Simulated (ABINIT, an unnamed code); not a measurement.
# A GW run on P2Ru (Pnnm) in ABINIT, with inputs changed, part 2 of 2

Aim: change inputs of a GW run on P2Ru (Pnnm) and see what moves.

ABINIT 10.8.3; LDA and many-body steps on it, plane waves. Known limits of the many-body steps: not at the basis limit; no spin polarisation; d states lean on the start; no spin-orbit coupling; coarse k mesh.

So far. Step 3 (Base): The gap on the mesh goes from 0.46 eV to 0.82 eV, a correction of +0.36 eV. Step 4 (Broadening of the poles): Against G0W0 in ABINIT (4×2×4 mesh, 181 bands, screening to 176.9 eV, Godby-Needs plasmon pole), the gap moves by +0.000 eV.

**5. Point off the mesh**

Level of this step: G0W0 on LDA, plane waves, norm-conserving pseudopotentials (ABINIT).

File run.abi:

```
acell 3*1.0 Angstrom
rprim 
  5.116900000000 0.000000000000 0.000000000000
  0.000000000000 5.891500000000 0.000000000000
  0.000000000000 0.000000000000 2.870900000000
ntypat 2
znucl 15 44
natom 6
typat 1 1 1 1 2 2
xred 
  0.161700000000 0.372700000000 0.000000000000
  0.838300000000 0.627300000000 0.000000000000
  0.661700000000 0.127300000000 0.500000000000
  0.338300000000 0.872700000000 0.500000000000
  0.000000000000 0.000000000000 0.000000000000
  0.500000000000 0.500000000000 0.500000000000
pp_dirpath "pseudos"
pseudos "P.upf, Ru.upf"
ecut 40
ngkpt 4 2 4
nshiftk 1
shiftk 0 0 0
kptopt 1
chksymbreak 0
istwfk *1
occopt 1
irdwfk 1
optdriver 4
nband 181
gwcalctyp 0
ecutsigx 40
symsigma 1
nkptgw 1
kptgw 
  0.137 0.291 0
bdgw 
  26 27
ecuteps 6.5
irdscr 1
ppmodel 1
indata_prefix "in"
outdata_prefix "out"
tmpdata_prefix "tmp"
```

The run is started by

```sh
> OMP_NUM_THREADS=1 mpirun -n 16 abinit run.abi > log
```

The log of the run:

```text
.Version 10.8.3 of ABINIT. v10.8.2 released Aug 2026.

 Symmetries : space group Pn n m (# 58); Bravais oP (primitive ortho.)
================================================================================
 Values of the parameters that define the memory need of the present run
     intxc =       0    ionmov =       0      iscf =       7    lmnmax =       6
     lnmax =       6     mgfft =      64  mpssoang =       3    mqgrid =    3170
     natom =       6  nloc_mem =       1    nspden =       1   nspinor =       1
    nsppol =       1      nsym =       8    n1xccc =    2501    ntypat =       2
    occopt =       1   xclevel =       1
-    mband =         181        mffmem =           1         mkmem =           2
       mpw =        7104          nfft =      122880          nkpt =          18
================================================================================
  Rough estimation (10% accuracy) of disk space for files :
================================================================================

--------------------------------------------------------------------------------
------------- Echo of variables that govern the present computation ------------
--------------------------------------------------------------------------------
 -outvars: echo values of preprocessed input variables --------
            acell      1.8897261259E+00  1.8897261259E+00  1.8897261259E+00 Bohr

             bdgw          26      27
      chksymbreak           0
             ecut      4.00000000E+01 Hartree
          ecuteps      6.50000000E+00 Hartree
         ecutsigx      4.00000000E+01 Hartree
          ecutwfn      4.00000000E+01 Hartree
-          fftalg         312
           irdscr           1
           irdwfk           1

              ixc       -1012
[...]
- P Generated using ONCVPSP code by D. R. Hamann
- 15.00000   5.00000  180309                  znucl, zion, pspdat
12 -1012 2 -1 1298                            pspcod,pspxc,lmax,lloc,mmax
     nproj     2     2     2
  pspatm : epsatm=    7.03163270
         --- l  ekb(1:nproj) -->
[...]
pspatm: atomic psp has been read  and splines computed

- Ru Generated using ONCVPSP code by D. R. Hamann
- 44.00000  16.00000  180309                  znucl, zion, pspdat
12 -1012 2 -1 1548                            pspcod,pspxc,lmax,lloc,mmax
     nproj     2     2     2
  pspatm : epsatm=   20.30498890
         --- l  ekb(1:nproj) -->
[...]
1    7.257693    1.032028
             2    1.511972    0.370111
 pspatm: atomic psp has been read  and splines computed

   3.57429845E+03                                ecore*ucvol(ha*bohr**3)
--------------------------------------------------------------------------------

 ==== K-mesh for the wavefunctions ====
 Number of points in the irreducible wedge :    18
 Reduced coordinates and weights :

     1)     0.00000000E+00  0.00000000E+00  0.00000000E+00       0.03125
     2)     2.50000000E-01  0.00000000E+00  0.00000000E+00       0.06250
     3)     5.00000000E-01  0.00000000E+00  0.00000000E+00       0.03125
[...]
17)     2.50000000E-01  5.00000000E-01  5.00000000E-01       0.06250
    18)     5.00000000E-01  5.00000000E-01  5.00000000E-01       0.03125

 Together with  8 symmetry operations and time-reversal symmetry
 yields    32 points in the full Brillouin Zone.

--- !ERROR
message: |
    k-point [ 1.3700E-01,  2.9100E-01,  0.0000E+00]  not in the list of k points treated in the preparatory SCF run.
     Change kptgw, or shiftk of previous run.

--- !ERROR
message: |
    k-point [ 1.3700E-01,  2.9100E-01,  0.0000E+00]  not in the list of k points treated in the preparatory SCF run.
     Change kptgw, or shiftk of previous run.

--- from the log ---
k-point [ 1.3700E-01,  2.9100E-01,  0.0000E+00]  not in the list of k points treated in the preparatory SCF run.
     Change kptgw, or shiftk of previous run.
```

Hardware: 16 MPI ranks of Arm Neoverse V2, shared host.

The run stopped with an error.

The program's words: k-point [ 1.3700E-01,  2.9100E-01,  0.0000E+00]  not in the list of k points treated in the preparatory SCF run. Change kptgw, or shiftk of previous run.

The fault put into this input: point off the mesh.

**6. The runs together**

| run | mesh | bands | screening cutoff (eV) | DFT gap (eV) | gap on the mesh (eV) | direct (eV) | ε∞ used |
| --- | --- | --- | --- | --- | --- | --- | --- |
| base | 4×2×4 | 181 | 176.9 | 0.461 | 0.823 | 1.316 | 14.61 |
| broadening of the poles | 4×2×4 | 181 | 176.9 | 0.461 | 0.823 | 1.316 | 14.61 |

**7. Outcome**

```json
{
  "base": "0.823 eV",
  "broadening of the poles": "0.823 eV",
  "known limits": "not at the basis limit; no spin polarisation; d states lean on the start; no spin-orbit coupling; coarse k mesh"
}
```

What this shows: Broadening of the poles: no change against base (keys changed: zcut). Bands and cutoff are finite, so the gap is not at the basis limit. The miss can reach some tenths of an eV and take either sign; the mesh is an error of its own. In the G0W0 runs levels were corrected at 3 k points alone, so a gap called «on the mesh» is the least over those, and an edge elsewhere would be missed. The 4×2×4 mesh is coarse for this cell, which bears on the long-range parts of exchange and screening. The runs have no spin polarisation. For a closed low-spin shell that is the natural state; where a d or f shell is open it is a constraint, and the gap is then not the crystal's own. With d states at the gap, one-shot GW leans hard on its start. The many-body steps are scalar-relativistic: spin-orbit coupling is not in them.

[Paths, hosts, dates, memory and timing lines, banners, echoed tables and standing remarks are left out of the program output.]

[Logs are printed without paths, hosts, clocks, repeated set-up lines and the standing remarks that a program may print on its own settings, such as how far it seeks lower states.]

[Runs of the session that timed out or met a known fault of the program may be left out.]

[Hosts, paths, dates, database ids (printed as entryN), source tags and the programs' standing remarks are cut or masked in the printed files.]

[G0W0 gaps are taken among the corrected bands and points alone; a level outside them can change the order at an edge.]

[Where the unnamed code stands beside ABINIT at settings called matched, ABINIT's density can come from a denser mesh and the files from another edition; pairs whose starting gaps differed by over 0.03 eV were left out, so agreement reads better than it is.]
